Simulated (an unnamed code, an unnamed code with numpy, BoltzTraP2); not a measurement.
# Band extrema and thermoelectric coefficients of CsLuS2, part 2 of 3

Aim: where do the bands of CsLuS2 have their extrema, how heavy are electrons and holes, and what Seebeck coefficient follows?

unnamed code; DFT PBEsol, scalar-relativistic, plane waves, PAW.

So far, gap on the ground-state mesh (eV): step 2 (a first look on a coarse mesh) 1.91; step 3 (relaxing the structure) 1.89; step 4 (tight relaxation) 1.89. The relaxed cell has a = 3.951, c = 23.720 Å (conventional setting).

## Step 5: Band mesh and path

Transport needs the bands over the whole zone. They are solved at fixed density on 18×18×18 points, with empty bands.

Contents of input.yaml:

```yaml
crystal:
  lattice:
    - [1.9754043768, 1.1405002487, 7.9067865285]
    - [-1.9754043768, 1.1405002487, 7.9067865285]
    - [0.0, -2.2810004974, 7.9067865285]
  atoms:
    - { symbol: Cs, position: [1.0, 0.0, 0.0] }
    - { symbol: Lu, position: [0.5, 0.5, 0.5] }
    - { symbol: S, position: [0.7729947329, 0.7729947329, 0.7729947329] }
    - { symbol: S, position: [0.2270052671, 0.2270052671, 0.2270052671] }
kpoints:
  mp_grid: { grid: [9, 9, 9] }
  band_path:
    path:
      - [[0.0, 0.0, 0.0], [0.5, 0.5, 0.5], [0.8194626, 0.1805374, 0.5]]
      - [[0.5, -0.1805374, 0.1805374], [0.5, 0.0, 0.0], [0.0, 0.0, 0.0], [0.3402687, -0.3402687, 0.0]]
      - [[0.6597313, 0.0, 0.3402687], [0.5, 0.0, 0.5], [0.0, 0.0, 0.0]]
    npoints: 8
hamiltonian:
  xc: pbesol
scf:
  occupations: { method: gaussian, width: 0.01 }
  n_extra_bands: 10
output:
  eigenvalues: true
  boltztrap: { nscf_kmesh: [18, 18, 18] }
checkpoint:
  read: start.run
  write: ck
  compress: false
  write_wavefunctions: false
  write_every: 100000
```

Run with:

```console
dft run input.yaml --threads 2 --pin off --max-ram 5120MiB --backend cpu --events-out ev --progress --plain --runs-dir out
```

Numbers of over 12 decimals in the logs are rounded to 6 here.

What it wrote:

```text
Warning: checkpoint.read: basis.xc_grid differs: saved 2, current 1 (points along each axis for each point of the dense box; where the key is left out runs that use forces, runs that use the stress, dielectric runs by a finite field, finite-displacement phonons, runs of phonons.displacement_patterns under a GGA or a meta-GGA, phonons by method: dfpt, dielectric runs by the response, runs on support functions, runs on [...]
[...]
Crystal: 4 atoms, lattice volume = 106.882 Å³
Basis set: ecut = 420 eV, 2109 PW (Γ), FFT grids on a1−a3, a2−a3, a3
Bands: 33, of which v1, the nominal top of the filled ones, is band 23 counted from 1 (22 counted from 0)
Symmetry: 12 space group operations
[...]
k-points: 85 of 729
[...]
SCF iter   2: F=-21974.449090 eV  HF=-21974.449090 eV  |F-HF|=5.97e-10  |Δ(HF+E_count)|=   1.29e-6  Δρ=5.73e-7  dr2=4.53e-10  ethr=4.21e-12  ⟨swp⟩=8.3  Hψ=15580  notcnv=0
SCF 1 converged in 2 iterations: F = -21974.449090 eV  dr2 = 4.53e-10
[...]
NSCF: frozen V_eff on 59 k-points
[...]
SCF converged after 2 iterations
Free energy (F): -21974.449090 eV
[...]
Internal energy: -21974.449090 eV  (E = F + TS)
E sigma→0 (E₀):  -21974.449090 eV
Fermi energy:    8.847170 eV
[...]
--- Band table (eV; the first three rows and the last of 85) ---
  k-point 0: bands = [... 19 lower, 6.1093, 7.7989, 7.9041, 7.9041, 10.6635, 11.5234, 11.5390, 11.5390, ... 6 higher]
  k-point 1: bands = [... 19 lower, 6.1600, 7.3006, 7.7278, 7.7320, 10.9872, 11.3928, 11.8300, 12.0668, ... 6 higher]
  k-point 2: bands = [... 19 lower, 6.2764, 6.4016, 7.3813, 7.5290, 10.8925, 11.6723, 12.4506, 12.5142, ... 6 higher]
  k-point 84: bands = [... 19 lower, 6.1849, 7.3052, 7.4181, 7.6781, 11.0204, 11.7077, 11.8715, 12.0747, ... 6 higher]
```

The job ended after 20 s (2 threads of Intel Xeon 6975P-C (Granite Rapids), shared host; peak memory 1.1 GiB).

The electronic bands at the labelled points (eV, zero at the Fermi level of the run; v1 is the highest filled band, c1 the lowest empty one):

```csv
point,v4,v3,v2,v1,c1,c2,c3,c4
Γ,-2.74,-1.05,-0.94,-0.94,1.82,2.68,2.69,2.69
halfway,-2.72,-1.45,-0.99,-0.99,2.03,2.73,2.73,2.76
T,-2.70,-1.89,-1.04,-1.04,2.21,2.73,2.78,2.78
halfway,-2.57,-2.33,-1.84,-1.36,2.36,2.46,3.95,4.14
H2,-3.22,-2.47,-2.27,-2.17,2.68,3.65,3.78,4.57
jump to H0,-3.22,-2.47,-2.27,-2.17,2.68,3.65,3.78,4.57
halfway,-2.67,-2.63,-2.18,-2.03,2.38,2.97,3.84,3.88
L,-2.44,-2.26,-2.24,-1.92,1.63,2.08,4.10,4.32
halfway,-2.58,-2.54,-1.55,-1.39,1.96,2.81,3.72,3.76
Γ,-2.74,-1.05,-0.94,-0.94,1.82,2.68,2.69,2.69
halfway,-2.82,-2.49,-2.03,-1.48,2.77,2.85,3.42,3.69
S0,-3.20,-2.46,-2.33,-2.13,2.69,3.66,3.80,4.48
jump to S2,-3.20,-2.46,-2.33,-2.13,2.69,3.66,3.80,4.48
halfway,-2.90,-2.44,-2.29,-1.92,1.67,3.61,4.09,4.30
F,-2.85,-2.57,-1.76,-1.66,0.90,3.12,4.13,4.62
halfway,-2.58,-2.51,-1.61,-1.60,1.98,2.95,3.56,3.74
Γ,-2.74,-1.05,-0.94,-0.94,1.82,2.68,2.69,2.69
```

The path shows an indirect gap of 1.85 eV (valence top at Γ, conduction bottom at F). The least direct gap is 2.56 eV.

## Step 6: Effective masses

Central differences along 13 directions give the curvature at each extremum. Two step lengths are used, which the caption names.

input.yaml, the sections that differ from step 5:

```yaml
kpoints:
  mp_grid: { grid: [9, 9, 9] }
output:
  eigenvalues: true
  eigenstates:
    kpoints:
      - [0.0, -0.5, -0.5]
      - [0.002515163, -0.502515163, -0.5]
      - [0.00145213, -0.49854787, -0.50290426]
      - [0.010067233, -0.489932767, -0.489932767]
      - [0.0028053, -0.500751678, -0.502053622]
      - [0.000751678, -0.5028053, -0.497946378]
      - [0.008897098, -0.49465988, -0.492881391]
      - [-0.00534012, -0.508897098, -0.507118609]
      [... 151 more points cut here ...]
# crystal, hamiltonian, scf, checkpoint: as in step 5
```

What it wrote:

```text
[...]
Crystal: 4 atoms, lattice volume = 106.882 Å³
Basis set: ecut = 420 eV, 2109 PW (Γ), FFT grids on a1−a3, a2−a3, a3
Bands: 33, of which v1, the nominal top of the filled ones, is band 23 counted from 1 (22 counted from 0)
Symmetry: 12 space group operations
[...]
k-points: 85 of 729
[...]
SCF iter   2: F=-21974.449090 eV  HF=-21974.449090 eV  |F-HF|=5.97e-10  |Δ(HF+E_count)|=   1.29e-6  Δρ=5.73e-7  dr2=4.53e-10  ethr=4.21e-12  ⟨swp⟩=8.3  Hψ=15580  notcnv=0
SCF 1 converged in 2 iterations: F = -21974.449090 eV  dr2 = 4.53e-10
[...]
SCF converged after 2 iterations
Free energy (F): -21974.449090 eV
[...]
Internal energy: -21974.449090 eV  (E = F + TS)
E sigma→0 (E₀):  -21974.449090 eV
Fermi energy:    8.847170 eV
[...]
--- Band table (eV; the first three rows and the last of 85) ---
  k-point 0: bands = [... 19 lower, 6.1093, 7.7989, 7.9041, 7.9041, 10.6635, 11.5234, 11.5390, 11.5390, ... 6 higher]
  k-point 1: bands = [... 19 lower, 6.1600, 7.3006, 7.7278, 7.7320, 10.9872, 11.3928, 11.8300, 12.0668, ... 6 higher]
  k-point 2: bands = [... 19 lower, 6.2764, 6.4016, 7.3813, 7.5290, 10.8925, 11.6723, 12.4506, 12.5142, ... 6 higher]
  k-point 84: bands = [... 19 lower, 6.1849, 7.3052, 7.4181, 7.6781, 11.0204, 11.7077, 11.8715, 12.0747, ... 6 higher]
```

Run time: 8.3 s. Hardware: 2 threads; peak memory 0.61 GiB; 16 s of CPU time.

Numbers from this step:

| Property | Result |
| --- | --- |
| gap | 1.846 eV |
| least direct gap at the extrema | 2.563 eV |

Principal masses from central differences at 0.008 and 0.03 1/Å; none where several bands meet, where no mass tensor could be fitted or where the gap at the point is too small for a parabola. Band extrema:

```csv
band,point,k1,k2,k3,valleys in the zone,degeneracy,E - E_VBM (eV),direct gap there (eV),m1 (m_e),m2 (m_e),m3 (m_e),DOS mass of one valley (m_e),conductivity mass (m_e),non-parabolicity (1/eV)
conduction,F,0,-0.5,-0.5,3,1,1.846,2.563,0.259,0.408,1.31,0.517,0.424,-
conduction,Γ,0,0,0,1,1,2.759,2.759,0.413,0.413,0.487,0.436,0.435,-
valence,Γ,0,0,0,1,2,0,2.759,-,-,-,-,-,-
```

Cartesian directions of the cell. Directional masses, by row:

```csv
band,point,branch from the edge,offset from the edge (eV),m along 100 (m_e),m along 010 (m_e),m along 001 (m_e),m along 110 (m_e),m along 101 (m_e),m along 011 (m_e),m along 111 (m_e)
conduction,F,1,0,0.528,0.312,0.507,0.707,0.783,0.452,1.1
conduction,Γ,1,0,0.413,0.413,0.487,0.413,0.447,0.447,0.435
valence,Γ,1,0,0.791,0.791,2.58,0.791,1.25,0.971,1.21
valence,Γ,2,0,0.216,0.216,2.58,0.216,0.396,0.435,0.298
valence,Γ,3,0.1052,1.99,1.99,0.301,1.99,0.522,0.522,0.676
```

Band alignment, in eV, zero at the valence-band maximum:

```csv
,energy (eV)
conduction F,1.85
conduction Γ,2.76
valence Γ,0.00
valence Γ,0.00
valence Γ,-0.10
```

The refined gap is 1.846 eV, 40 meV under the value on the ground-state mesh, which misses an extremum. Spin–orbit coupling is left out, and with these heavy atoms it can move the edges and change the masses.

## Step 7: Boltzmann transport at constant relaxation time

Boltzmann transport with one relaxation time: doping only moves the chemical potential, and τ drops out of the Seebeck and Hall coefficients.

This step: DFT PBEsol, scalar-relativistic, plane waves, PAW (unnamed code with numpy post-processing).

This step gave:

| Item | Value |
| --- | --- |
| hole density-of-states mass at 300 K | 1.62 m_e, all valleys |
| electron density-of-states mass at 300 K | 1.08 m_e, all valleys; rough where light |
| gap used | 1.846 eV |

Rigid bands, constant relaxation time; rows that the mesh does not resolve are left out; y agrees with x. Transport, by row, the first 40 of 48 rows:

```csv
T (K),"doping (cm^-3, + holes)",mu - E_VBM (eV),S x (uV/K),S z (uV/K),sigma/tau x (1/(Ω m s)),sigma/tau z (1/(Ω m s)),kappa_e/tau x (W/(m K s)),kappa_e/tau z (W/(m K s)),S² sigma/tau x (W/(m K² s)),S² sigma/tau z (W/(m K² s)),"R_H, B along z (cm³/C)",Lorenz number (1e-8 V²/K²),conductivity mass (m_e),minority/majority carriers,mean S with tau ~ 1/DOS (uV/K)
300,-1.00e21,2.159,-34.7,-32.5,6.39e19,4.57e19,4.57e14,3.26e14,7.70e10,4.84e10,-0.0046,2.38,0.487,2.70e-38,-19.6
300,-3.00e20,1.988,-72.1,-70.6,2.02e19,1.51e19,1.36e14,1.01e14,1.05e11,7.51e10,-0.0153,2.25,0.457,6.80e-35,-46.6
300,-1.00e20,1.908,-132.4,-130.7,6.88e18,5.22e18,4.25e13,3.19e13,1.21e11,8.91e10,-0.0461,2.05,0.445,4.50e-33,-97.5
300,-3.00e19,1.857,-220.2,-218.4,2.08e18,1.59e18,1.20e13,9.09e12,1.01e11,7.58e10,-0.153,1.92,0.441,1.10e-31,-177.5
300,-1.00e19,1.822,-309.6,-307.9,6.94e17,5.32e17,3.92e12,2.97e12,6.66e10,5.04e10,-0.46,1.88,0.44,1.30e-30,-263.5
300,-3.00e18,1.789,-411.5,-409.7,2.08e17,1.60e17,1.17e12,8.83e11,3.53e10,2.68e10,-1.53,1.86,0.44,1.50e-29,-363.9
300,-1.00e18,1.76,-505.6,-503.8,6.95e16,5.33e16,3.88e11,2.94e11,1.78e10,1.35e10,-4.6,1.85,0.44,1.40e-28,-457.6
300,-1.00e17,1.7,-703.7,-702,6.95e15,5.33e15,3.87e10,2.93e10,3.44e9,2.63e9,-46,1.85,0.44,1.40e-26,-655.6
300,1.00e17,0.1615,757,745.7,4.71e15,7.21e14,2.69e10,4.93e9,2.70e9,4.01e8,81,1.93,0.833,1.40e-26,687.2
300,1.00e18,0.1019,558.8,547.6,4.71e16,7.20e15,2.69e11,4.94e10,1.47e10,2.16e9,8.09,1.93,0.834,1.40e-28,489
300,3.00e18,0.0732,464.5,453.5,1.41e17,2.15e16,8.08e11,1.48e11,3.05e10,4.43e9,2.69,1.94,0.835,1.60e-29,394.7
300,1.00e19,0.0409,362.2,351.8,4.68e17,7.09e16,2.70e12,4.98e11,6.15e10,8.78e9,0.802,1.95,0.839,1.30e-30,292.5
300,3.00e19,0.0095,271.7,263.2,1.39e18,2.06e17,8.10e12,1.52e12,1.02e11,1.43e10,0.263,1.98,0.85,1.30e-31,202.1
300,1.00e20,-0.0312,181.1,181.3,4.43e18,6.26e17,2.68e13,5.24e12,1.45e11,2.06e10,0.0754,2.07,0.891,8.30e-33,112.5
300,3.00e20,-0.0812,115.1,144.3,1.20e19,1.64e18,7.56e13,1.57e13,1.58e11,3.42e10,0.0243,2.18,0.992,4.00e-34,56.3
300,1.00e21,-0.1663,62.9,116.2,3.24e19,6.92e18,2.20e14,5.33e13,1.28e11,9.34e10,0.00793,2.29,1.18,4.50e-36,29.9
600,-1.00e21,2.152,-67.6,-63.6,6.33e19,4.50e19,8.58e14,5.98e14,2.90e11,1.82e11,-0.00459,2.25,0.492,1.60e-19,-39.5
600,-3.00e20,1.973,-130.4,-127.2,1.99e19,1.47e19,2.47e14,1.78e14,3.38e11,2.38e11,-0.0153,2.06,0.465,1.70e-17,-92.3
600,-1.00e20,1.877,-208.7,-205.7,6.75e18,5.05e18,7.85e13,5.73e13,2.94e11,2.14e11,-0.046,1.93,0.456,3.20e-16,-164.8
600,-3.00e19,1.8,-306.1,-303.1,2.04e18,1.53e18,2.30e13,1.68e13,1.91e11,1.41e11,-0.153,1.87,0.452,4.70e-15,-259
600,-1.00e19,1.739,-398.8,-395.9,6.80e17,5.12e17,7.59e12,5.56e12,1.08e11,8.03e10,-0.46,1.85,0.451,4.60e-14,-350.6
600,-3.00e18,1.675,-501.9,-499,2.04e17,1.54e17,2.27e12,1.66e12,5.14e10,3.83e10,-1.53,1.84,0.451,5.30e-13,-453.3
600,-1.00e18,1.618,-596.4,-593.4,6.81e16,5.13e16,7.56e11,5.55e11,2.42e10,1.81e10,-4.6,1.84,0.451,4.80e-12,-547.6
600,-1.00e17,1.499,-794.7,-791.8,6.81e15,5.13e15,7.56e10,5.54e10,4.30e9,3.22e9,-46,1.84,0.451,4.80e-10,-745.9
600,1.00e17,0.3894,866.7,919.9,3.79e15,6.80e14,4.15e10,1.17e10,2.84e9,5.75e8,79.9,1.91,1.02,4.80e-10,789.5
600,1.00e18,0.2703,668.3,721.6,3.79e16,6.80e15,4.15e11,1.17e11,1.69e10,3.54e9,7.99,1.91,1.02,4.80e-12,591.2
600,3.00e18,0.2134,573.8,627.2,1.14e17,2.04e16,1.24e12,3.50e11,3.74e10,8.02e9,2.66,1.91,1.03,5.30e-13,496.7
600,1.00e19,0.1506,470.5,524.4,3.77e17,6.79e16,4.14e12,1.16e12,8.35e10,1.87e10,0.799,1.91,1.03,4.70e-14,393.6
600,3.00e19,0.0923,377.3,432.3,1.12e18,2.04e17,1.24e13,3.46e12,1.60e11,3.80e10,0.266,1.92,1.03,5.10e-15,300.8
600,1.00e20,0.0249,278.2,336.8,3.66e18,6.78e17,4.07e13,1.12e13,2.83e11,7.69e10,0.0793,1.93,1.06,4.20e-16,203.4
600,3.00e20,-0.0451,194.9,259.3,1.03e19,2.07e18,1.18e14,3.17e13,3.93e11,1.39e11,0.0264,1.96,1.11,3.60e-17,125.5
600,1.00e21,-0.1453,118.8,177.4,2.98e19,7.96e18,3.61e14,9.62e13,4.20e11,2.50e11,0.00822,2.02,1.25,1.60e-18,62.8
900,-1.00e21,2.139,-97.5,-90.3,6.24e19,4.38e19,1.21e15,7.90e14,5.93e11,3.57e11,-0.00459,2.11,0.501,4.30e-13,-59.4
900,-3.00e20,1.946,-173.8,-168.4,1.96e19,1.42e19,3.48e14,2.39e14,5.91e11,4.04e11,-0.0153,1.95,0.475,1.70e-11,-128.9
900,-1.00e20,1.829,-258.7,-253.8,6.61e18,4.87e18,1.13e14,7.86e13,4.42e11,3.13e11,-0.046,1.87,0.467,2.40e-10,-210.3
900,-3.00e19,1.724,-358.8,-354,1.99e18,1.47e18,3.34e13,2.34e13,2.57e11,1.85e11,-0.153,1.84,0.465,3.10e-9,-308.7
900,-1.00e19,1.635,-452.4,-447.6,6.65e17,4.92e17,1.11e13,7.76e12,1.36e11,9.87e10,-0.46,1.82,0.464,2.90e-8,-401.8
900,-3.00e18,1.54,-555.8,-551,2.00e17,1.48e17,3.32e12,2.33e12,6.17e10,4.49e10,-1.53,1.82,0.463,3.20e-7,-505
900,-1.00e18,1.455,-650.3,-645.6,6.66e16,4.93e16,1.11e12,7.75e11,2.82e10,2.06e10,-4.6,1.82,0.463,2.90e-6,-599.5
900,-1.00e17,1.276,-848.3,-843.8,6.66e15,4.93e15,1.16e11,7.88e10,4.79e9,3.51e9,-46,1.89,0.463,2.90e-4,-797.7
```

Mean of the diagonal. Table of Seebeck coefficient by p-type doping:

```csv
p-type doping (cm^-3),300 K (μV/K),600 K (μV/K),900 K (μV/K)
1.0e17,753,884,948
1.0e18,555,686,752
3.0e18,461,592,658
1.0e19,359,488,554
3.0e19,269,396,460
1.0e20,181,298,358
3.0e20,125,216,269
1.0e21,80.7,138,178
```

The density of states has structure finer than the step of the table below, so its rows give means over 0.2 eV, whole bins alone (the curve runs from -1.5 to 3.34 eV). Peaks (eV: height): -1.24: 4.58, -0.96: 5.00, 3.18: 2.59.

Table of density of states by energy, zero at the valence-band maximum; means over each step:

energy (eV), density of states (states/eV/cell) and a bar:
```
     -1.4       3.51 #######################
     -1.2       3.95 ##########################
     -1.0       4.64 ##############################
     -0.8       4.32 ############################
     -0.6       3.02 ####################
     -0.4       2.78 ##################
     -0.2       1.46 #########
      0.0       0.18 #
      0.2       0.00 
      0.4       0.00 
      0.6       0.00 
      0.8       0.00 
      1.0       0.00 
      1.2       0.00 
      1.4       0.00 
      1.6       0.00 
      1.8       0.03 
      2.0       0.34 ##
      2.2       0.58 ####
      2.4       0.83 #####
      2.6       1.13 #######
      2.8       1.29 ########
      3.0       1.68 ###########
      3.2       2.21 ##############
```

Settings: bands on 18×18×18 points, 3234 star functions (5 a point), sums on 120×120×120; no shift of the gap.

The thermal density-of-states mass of electrons, 1.1 mₑ, agrees with 1.1 mₑ from the curvature and the valley count.

(Part 2 of 3 ends here.)

[Launcher and loader lines and one remark on files are left out of these logs.]

[Logs are printed without paths, hosts, clocks, repeated set-up lines and the standing remarks that a program may print on its own settings, such as how far it seeks lower states.]

[Hosts, paths, dates, database ids (printed as entryN), source tags and the programs' standing remarks are cut or masked in the printed files.]
